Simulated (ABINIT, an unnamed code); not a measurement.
# BeS (F-43m): response to strain, field and displacements, part 2 of 3

Wanted: the second derivatives of the energy of BeS (F-43m) by strain, field and displacement.

ABINIT 10.8.3; DFT LDA, scalar-relativistic, plane waves, PseudoDojo norm-conserving pseudopotentials.

So far. Step 5 (Zone-centre response): The acoustic modes at Γ come out as far as 0.3 cm⁻¹ from zero, where they should vanish, a small numerical error; the Born charges miss their sum rule by 1.2e-4 e, which is good. The relaxed cell has a = 4.796 Å (conventional setting).

The database entry behind the starting cell differs from later determinations by our own check (0.1 to 0.3 % short, probably kX units), so it need not match the best structure at ambient conditions.

## (6) Zone-centre analysis

anaddb reads the merged derivatives, imposes the acoustic sum rule and charge neutrality, and adds the LO-TO term along chosen directions. Relaxed-ion constants follow from the clamped ones, the internal strain and the force constants.

The input, anaddb.abi:

```
ddb_filepath "gamma_DDB"
output_file "anaddb.abo"
outdata_prefix "anaddb"
asr 1
chneut 1
enunit 2
eivec 1
nph1l 1
qph1l 0.0 0.0 0.0 1.0
dieflag 3
nph2l 3
qph2l 
    1.0 0.0 0.0 0.0
    0.0 0.0 1.0 0.0
    1.0 1.0 1.0 0.0
elaflag 3
instrflag 1
piezoflag 3
```

The input, mrgddb.in:

```
gamma_DDB
merged
2
dfpt_gammao_DS2_DDB
gso_DDB
```

Launch:

```console
mrgddb < mrgddb.in > mrgddb.log
OMP_NUM_THREADS=1 anaddb anaddb.abi > anaddb.log
```

anaddb.abo, the main output file:

```text
[banners, grids, parts of the stress and lines that vanish by symmetry left out]
-outvars_anaddb: echo values of input variables ----------------------

 Flags :
[...]
Dielectric Tensor and Effective Charges
[...]
Effective charge tensors after
[...]
Phonon wavevector (reduced coordinates) :  0.00000  0.00000  0.00000
 Phonon energies in Hartree :
[...]
Phonon energies in meV     :
-  0.000000E+00  0.000000E+00  0.000000E+00  7.360020E+01  7.360020E+01
-  7.360020E+01
 Phonon frequencies in cm-1    :
-  0.000000E+00  0.000000E+00  0.000000E+00  5.936256E+02  5.936256E+02
-  5.936256E+02
 Phonon frequencies in Thz     :
-  0.000000E+00  0.000000E+00  0.000000E+00  1.779645E+01  1.779645E+01
-  1.779645E+01
 Phonon energies in Kelvin  :
-  0.000000E+00  0.000000E+00  0.000000E+00  8.540948E+02  8.540948E+02
-  8.540948E+02
[...]
-  1  0.00000000E+00  5.30821669E-07 -3.65438563E-03
-     0.00000000E+00  0.00000000E+00  0.00000000E+00
-  2  0.00000000E+00  5.30821610E-07 -3.65438523E-03
-     0.00000000E+00  0.00000000E+00  0.00000000E+00
[...]
-  1  0.00000000E+00 -3.65438563E-03 -5.30821669E-07
-     0.00000000E+00  0.00000000E+00  0.00000000E+00
-  2  0.00000000E+00 -3.65438522E-03 -5.30821611E-07
-     0.00000000E+00  0.00000000E+00  0.00000000E+00
[...]
-  1  3.65438567E-03  0.00000000E+00  0.00000000E+00
-     0.00000000E+00  0.00000000E+00  0.00000000E+00
-  2  3.65438526E-03  0.00000000E+00  0.00000000E+00
-     0.00000000E+00  0.00000000E+00  0.00000000E+00
[...]
-  1  8.42488334E-07 -1.04873246E-06 -6.89321366E-03
-     0.00000000E+00  0.00000000E+00  0.00000000E+00
-  2 -2.36782231E-07  2.94747359E-07  1.93734494E-03
-     0.00000000E+00  0.00000000E+00  0.00000000E+00
[...]
-  1  1.51555029E-06  6.89321355E-03 -1.04854721E-06
-     0.00000000E+00  0.00000000E+00  0.00000000E+00
-  2 -4.25947000E-07 -1.93734491E-03  2.94695295E-07
-     0.00000000E+00  0.00000000E+00  0.00000000E+00
[...]
-  1  6.89321358E-03 -1.51542210E-06  8.42718879E-07
-     0.00000000E+00  0.00000000E+00  0.00000000E+00
-  2 -1.93734492E-03  4.25910975E-07 -2.36847027E-07
-     0.00000000E+00  0.00000000E+00  0.00000000E+00
[...]
-     1         -0.000000     0.000000    -0.000000     0.000000
-     2          0.000000    -0.000000    -0.000000     0.000000
-     3          0.000000     0.000000     0.000000     0.000000
-     4          0.000232    -0.000289    -1.899445     1.899445
-     5          0.000418     1.899445    -0.000289     1.899445
-     6          1.899445    -0.000418     0.000232     1.899445
[...]
-   1     Real    0.0000E+00  0.0000E+00  0.0000E+00  0.0000E+00  0.0000E+00  0.0000E+00  0.0000E+00
[...]
-   2     Real    0.0000E+00  0.0000E+00  0.0000E+00  0.0000E+00  0.0000E+00  0.0000E+00  0.0000E+00
[...]
-   3     Real    0.0000E+00  0.0000E+00  0.0000E+00  0.0000E+00  0.0000E+00  0.0000E+00  0.0000E+00
[...]
-   4     Real    2.7631E-12  4.2815E-12  1.8498E-04 -3.4395E-12 -2.2608E-08  2.8142E-08  1.8498E-04
[...]
-   5     Real    8.9415E-12  1.8498E-04  4.2800E-12  4.0669E-08 -6.1863E-12 -2.8137E-08  1.8498E-04
[...]
-   6     Real    1.8498E-04  8.9400E-12  2.7646E-12 -4.0666E-08  2.2614E-08 -4.9715E-12  1.8498E-04
[...]
Phonon at Gamma, with non-analyticity in the
[...]
Phonon energies in Hartree :
[...]
Phonon energies in meV     :
-  0.000000E+00  0.000000E+00  0.000000E+00  7.360020E+01  7.360020E+01
-  8.437071E+01
 Phonon frequencies in cm-1    :
-  0.000000E+00  0.000000E+00  0.000000E+00  5.936256E+02  5.936256E+02
-  6.804957E+02
 Phonon frequencies in Thz     :
-  0.000000E+00  0.000000E+00  0.000000E+00  1.779645E+01  1.779645E+01
-  2.040075E+01
 Phonon energies in Kelvin  :
-  0.000000E+00  0.000000E+00  0.000000E+00  8.540948E+02  8.540948E+02
-  9.790815E+02
[...]
-  1  0.00000000E+00  5.29622067E-07 -3.65438563E-03
-     0.00000000E+00  0.00000000E+00  0.00000000E+00
-  2  0.00000000E+00  5.29622009E-07 -3.65438523E-03
-     0.00000000E+00  0.00000000E+00  0.00000000E+00
[...]
Phonon at Gamma, with non-analyticity in the
[...]
Phonon energies in Hartree :
[...]
Phonon energies in meV     :
-  0.000000E+00  0.000000E+00  0.000000E+00  7.360020E+01  7.360020E+01
-  8.437071E+01
 Phonon frequencies in cm-1    :
-  0.000000E+00  0.000000E+00  0.000000E+00  5.936256E+02  5.936256E+02
-  6.804957E+02
 Phonon frequencies in Thz     :
-  0.000000E+00  0.000000E+00  0.000000E+00  1.779645E+01  1.779645E+01
-  2.040075E+01
 Phonon energies in Kelvin  :
-  0.000000E+00  0.000000E+00  0.000000E+00  8.540948E+02  8.540948E+02
-  9.790815E+02
[...]
Phonon at Gamma, with non-analyticity in the
[...]
Phonon energies in Hartree :
[...]
Phonon energies in meV     :
-  0.000000E+00  0.000000E+00  0.000000E+00  7.360020E+01  7.360020E+01
-  8.437071E+01
 Phonon frequencies in cm-1    :
-  0.000000E+00  0.000000E+00  0.000000E+00  5.936256E+02  5.936256E+02
-  6.804957E+02
 Phonon frequencies in Thz     :
-  0.000000E+00  0.000000E+00  0.000000E+00  1.779645E+01  1.779645E+01
-  2.040075E+01
 Phonon energies in Kelvin  :
-  0.000000E+00  0.000000E+00  0.000000E+00  8.540948E+02  8.540948E+02
-  9.790815E+02
[...]
-  1  8.29377448E-07 -3.65438431E-03 -3.00854291E-06
-     0.00000000E+00  0.00000000E+00  0.00000000E+00
-  2  8.29345124E-07 -3.65438394E-03 -3.00857481E-06
-     0.00000000E+00  0.00000000E+00  0.00000000E+00
[...]
-  1  3.65438550E-03  8.28846567E-07  5.84026229E-07
-     0.00000000E+00  0.00000000E+00  0.00000000E+00
-  2  3.65438513E-03  8.28878700E-07  5.84058390E-07
-     0.00000000E+00  0.00000000E+00  0.00000000E+00
[...]
-  1  1.21213017E-03  4.15379348E-03 -5.36592365E-03
-     0.00000000E+00  0.00000000E+00  0.00000000E+00
-  2 -3.40670459E-04 -1.16742802E-03  1.50809848E-03
-     0.00000000E+00  0.00000000E+00  0.00000000E+00
[...]
-  1  5.49621125E-03 -3.79784114E-03 -1.69837010E-03
-     0.00000000E+00  0.00000000E+00  0.00000000E+00
-  2 -1.54471595E-03  1.06738724E-03  4.77328702E-04
-     0.00000000E+00  0.00000000E+00  0.00000000E+00
[...]
Direction                     Dielectric constant
[...]
Elastic Tensor (clamped ion) (unit:10^2GP):
[...]
Elastic Tensor (relaxed ion) (unit:10^2GP):
[...]
Calculation of the tensor related to piezoelectric effetc
[...]
Proper piezoelectric constants (clamped ion) (unit:c/m^2)
[...]
Proper piezoelectric constants (relaxed ion) (unit:c/m^2)
[...]
-0.00000000      0.14735598     -0.00000000
      0.00000000     -0.00000000      0.14735599
-
```

Read from the output:

```
mean static dielectric constant      : 7.144
highest mode moved by the LO-TO term : 680.5 cm⁻¹
```

No LO-TO term; unit eigenvectors of the mass-weighted matrix, from anaddb's displacements. The modes at Γ (shares of kinetic energy by element, %):

```csv
mode,frequency (cm⁻¹),symmetry,Be %,S %
1,0.0,acoustic,22,78
2,0.0,acoustic,22,78
3,0.0,acoustic,22,78
4,593.6,T2,78,22
5,593.6,T2,78,22
6,593.6,T2,78,22
```

Displacements in mode 4 (593.6 cm⁻¹), the largest set to 1:
```
Be1  0.00  0.00 -1.00
S2   0.00  0.00  0.28
```

Trace of the oscillator strength, degenerate modes summed. Infrared lines, with heights relative to the strongest:

```csv
position (cm⁻¹),lines merged,"IR intensity, relative"
594,3,100
```

Static dielectric tensor (ions relaxed, fixed cell):

```
7.14 0.00 0.00
0.00 7.14 0.00
0.00 0.00 7.14
```

C, clamped ions (GPa):

```
172.2  69.7  69.7   0.0   0.0   0.0
 69.7 172.2  69.7   0.0   0.0   0.0
 69.7  69.7 172.2   0.0   0.0   0.0
  0.0   0.0   0.0 105.2   0.0   0.0
  0.0   0.0   0.0   0.0 105.2   0.0
  0.0   0.0   0.0   0.0   0.0 105.2
```

C, relaxed ions (GPa):

```
172.2  69.7  69.7   0.0   0.0   0.0
 69.7 172.2  69.7   0.0   0.0   0.0
 69.7  69.7 172.2   0.0   0.0   0.0
  0.0   0.0   0.0  87.7   0.0   0.0
  0.0   0.0   0.0   0.0  87.7   0.0
  0.0   0.0   0.0   0.0   0.0  87.7
```

Piezoelectric e, clamped ions (C/m²). Tensor:

```csv
field along,xx,yy,zz,yz,xz,xy
x,0,0,0,0.6627,0,0
y,0,0,0,0,0.6627,0
z,0,0,0,0,0,0.6627
```

Piezoelectric e, relaxed ions (C/m²). Tensor:

```csv
field along,xx,yy,zz,yz,xz,xy
x,0,0,0,0.1474,0,0
y,0,0,0,0,0.1474,0
z,0,0,0,0,0,0.1474
```

The rule moves no optical mode by more than 0.1 cm⁻¹.

## (7) Sum rules set otherwise (asr 0)

Without the rule the raw error of the acoustic modes shows.

Edit anaddb.abi of step 6 so:

```diff
@@ -3,4 +3,4 @@
 outdata_prefix "anaddb"
-asr 1
-chneut 1
+asr 0
+chneut 0
 enunit 2
```

mrgddb.in is that of step 6.

anaddb.abo, the main output file:

```text
[banners, grids, parts of the stress and lines that vanish by symmetry left out]
-outvars_anaddb: echo values of input variables ----------------------

 Flags :
[...]
Dielectric Tensor and Effective Charges
[...]
Effective charge tensors after
[...]
Phonon wavevector (reduced coordinates) :  0.00000  0.00000  0.00000
 Phonon energies in Hartree :
[...]
Phonon energies in meV     :
-  3.924345E-02  3.924347E-02  3.924352E-02  7.360023E+01  7.360023E+01
-  7.360023E+01
 Phonon frequencies in cm-1    :
-  3.165198E-01  3.165199E-01  3.165203E-01  5.936259E+02  5.936259E+02
-  5.936259E+02
 Phonon frequencies in Thz     :
-  9.489023E-03  9.489028E-03  9.489040E-03  1.779646E+01  1.779646E+01
-  1.779646E+01
 Phonon energies in Kelvin  :
-  4.554013E-01  4.554015E-01  4.554021E-01  8.540952E+02  8.540952E+02
-  8.540952E+02
[...]
-  1  2.56257138E-07 -3.65991832E-07  3.65438339E-03
-     0.00000000E+00  0.00000000E+00  0.00000000E+00
-  2  2.56257312E-07 -3.65992080E-07  3.65438587E-03
-     0.00000000E+00  0.00000000E+00  0.00000000E+00
[...]
-  1  2.10154716E-07 -3.65438339E-03 -3.66006569E-07
-     0.00000000E+00  0.00000000E+00  0.00000000E+00
-  2  2.10154859E-07 -3.65438587E-03 -3.66006817E-07
-     0.00000000E+00  0.00000000E+00  0.00000000E+00
[...]
-  1  3.65438340E-03  2.10180380E-07 -2.56236089E-07
-     0.00000000E+00  0.00000000E+00  0.00000000E+00
-  2  3.65438588E-03  2.10180523E-07 -2.56236263E-07
-     0.00000000E+00  0.00000000E+00  0.00000000E+00
[...]
-  1  3.79514968E-07 -6.67664620E-07 -6.89321495E-03
-     0.00000000E+00  0.00000000E+00  0.00000000E+00
-  2 -1.06662996E-07  1.87647695E-07  1.93734377E-03
-     0.00000000E+00  0.00000000E+00  0.00000000E+00
[...]
-  1  1.25235390E-06  6.89321484E-03 -6.67595660E-07
-     0.00000000E+00  0.00000000E+00  0.00000000E+00
-  2 -3.51975103E-07 -1.93734374E-03  1.87628313E-07
-     0.00000000E+00  0.00000000E+00  0.00000000E+00
[...]
-  1  6.89321487E-03 -1.25231714E-06  3.79636261E-07
-     0.00000000E+00  0.00000000E+00  0.00000000E+00
-  2 -1.93734375E-03  3.51964771E-07 -1.06697086E-07
-     0.00000000E+00  0.00000000E+00  0.00000000E+00
[...]
-     1         -0.000000     0.000000    -0.000083     0.000083
-     2         -0.000000     0.000083     0.000000     0.000083
-     3         -0.000083    -0.000000     0.000000     0.000083
-     4          0.000105    -0.000184    -1.899405     1.899405
-     5          0.000345     1.899405    -0.000184     1.899405
-     6          1.899405    -0.000345     0.000105     1.899405
[...]
-   1     Real    0.0000E+00  0.0000E+00  1.8259E-13  0.0000E+00  0.0000E+00  0.0000E+00  1.8259E-13
[...]
-   2     Real    0.0000E+00  1.8259E-13  0.0000E+00  0.0000E+00  0.0000E+00  0.0000E+00  1.8259E-13
[...]
-   3     Real    1.8259E-13  0.0000E+00  0.0000E+00  0.0000E+00  0.0000E+00  0.0000E+00  1.8259E-13
[...]
-   4     Real    5.6067E-13  1.7353E-12  1.8497E-04 -9.8637E-13 -1.0184E-08  1.7916E-08  1.8497E-04
[...]
-   5     Real    6.1053E-12  1.8497E-04  1.7349E-12  3.3605E-08 -3.2546E-12 -1.7914E-08  1.8497E-04
[...]
-   6     Real    1.8497E-04  6.1049E-12  5.6103E-13 -3.3604E-08  1.0187E-08 -1.8507E-12  1.8497E-04
[...]
Phonon at Gamma, with non-analyticity in the
[...]
Phonon energies in Hartree :
[...]
Phonon energies in meV     :
-  3.924345E-02  3.924347E-02  3.925980E-02  7.360023E+01  7.360023E+01
-  8.437031E+01
 Phonon frequencies in cm-1    :
-  3.165198E-01  3.165199E-01  3.166516E-01  5.936259E+02  5.936259E+02
-  6.804925E+02
 Phonon frequencies in Thz     :
-  9.489023E-03  9.489028E-03  9.492977E-03  1.779646E+01  1.779646E+01
-  2.040065E+01
 Phonon energies in Kelvin  :
-  4.554013E-01  4.554015E-01  4.555910E-01  8.540952E+02  8.540952E+02
-  9.790768E+02
[...]
-  1  0.00000000E+00 -3.66274445E-07  3.65438340E-03
-     0.00000000E+00  0.00000000E+00  0.00000000E+00
-  2  0.00000000E+00 -3.66274694E-07  3.65438588E-03
-     0.00000000E+00  0.00000000E+00  0.00000000E+00
[...]
Phonon at Gamma, with non-analyticity in the
[...]
Phonon energies in Hartree :
[...]
Phonon energies in meV     :
-  3.924347E-02  3.924352E-02  3.925973E-02  7.360023E+01  7.360023E+01
-  8.437031E+01
 Phonon frequencies in cm-1    :
-  3.165199E-01  3.165203E-01  3.166511E-01  5.936259E+02  5.936259E+02
-  6.804925E+02
 Phonon frequencies in Thz     :
-  9.489028E-03  9.489040E-03  9.492960E-03  1.779646E+01  1.779646E+01
-  2.040065E+01
 Phonon energies in Kelvin  :
-  4.554015E-01  4.554021E-01  4.555902E-01  8.540952E+02  8.540952E+02
-  9.790768E+02
[...]
Phonon at Gamma, with non-analyticity in the
[...]
Phonon energies in Hartree :
[...]
Phonon energies in meV     :
-  3.924346E-02  3.924350E-02  3.925976E-02  7.360023E+01  7.360023E+01
-  8.437031E+01
 Phonon frequencies in cm-1    :
-  3.165198E-01  3.165202E-01  3.166513E-01  5.936259E+02  5.936259E+02
-  6.804925E+02
 Phonon frequencies in Thz     :
-  9.489025E-03  9.489035E-03  9.492967E-03  1.779646E+01  1.779646E+01
-  2.040065E+01
 Phonon energies in Kelvin  :
-  4.554014E-01  4.554019E-01  4.555906E-01  8.540952E+02  8.540952E+02
-  9.790768E+02
[...]
-  1  2.95824584E-03 -1.79757024E-03 -1.17134151E-03
-     0.00000000E+00  0.00000000E+00  0.00000000E+00
-  2  2.95824792E-03 -1.79757139E-03 -1.17134224E-03
-     0.00000000E+00  0.00000000E+00  0.00000000E+00
[...]
-  1  2.11510821E-03  2.10839039E-03  2.10615851E-03
-     0.00000000E+00  0.00000000E+00  0.00000000E+00
-  2  2.11507137E-03  2.10835354E-03  2.10612166E-03
-     0.00000000E+00  0.00000000E+00  0.00000000E+00
[...]
-  1  1.21135497E-03  4.15432995E-03 -5.36568492E-03
-     0.00000000E+00  0.00000000E+00  0.00000000E+00
-  2 -3.40452318E-04 -1.16757788E-03  1.50803019E-03
-     0.00000000E+00  0.00000000E+00  0.00000000E+00
[...]
-  1  5.49638315E-03 -3.79725575E-03 -1.69912740E-03
-     0.00000000E+00  0.00000000E+00  0.00000000E+00
-  2 -1.54476304E-03  1.06722188E-03  4.77541163E-04
-     0.00000000E+00  0.00000000E+00  0.00000000E+00
[...]
Direction                     Dielectric constant
[...]
Elastic Tensor (clamped ion) (unit:10^2GP):
[...]
Elastic Tensor (relaxed ion) (unit:10^2GP):
[...]
Calculation of the tensor related to piezoelectric effetc
[...]
Proper piezoelectric constants (clamped ion) (unit:c/m^2)
[...]
Proper piezoelectric constants (relaxed ion) (unit:c/m^2)
[...]
-0.00000000      0.14735598     -0.00000000
      0.00000000     -0.00000000      0.14735599
-
```

Zone-centre frequencies as printed; negative means imaginary. Modes:

```csv
mode,frequency (cm⁻¹)
1,0.32
2,0.32
3,0.32
4,593.6
5,593.6
6,593.6
```

(Part 2 of 3 ends here.)

[Host names and launcher messages were left out of these logs when they were recorded.]

[Logs are printed without paths, hosts, clocks, repeated set-up lines and the standing remarks that a program may print on its own settings, such as how far it seeks lower states.]

[Hosts, paths, dates, database ids (printed as entryN), source tags and the programs' standing remarks are cut or masked in the printed files.]
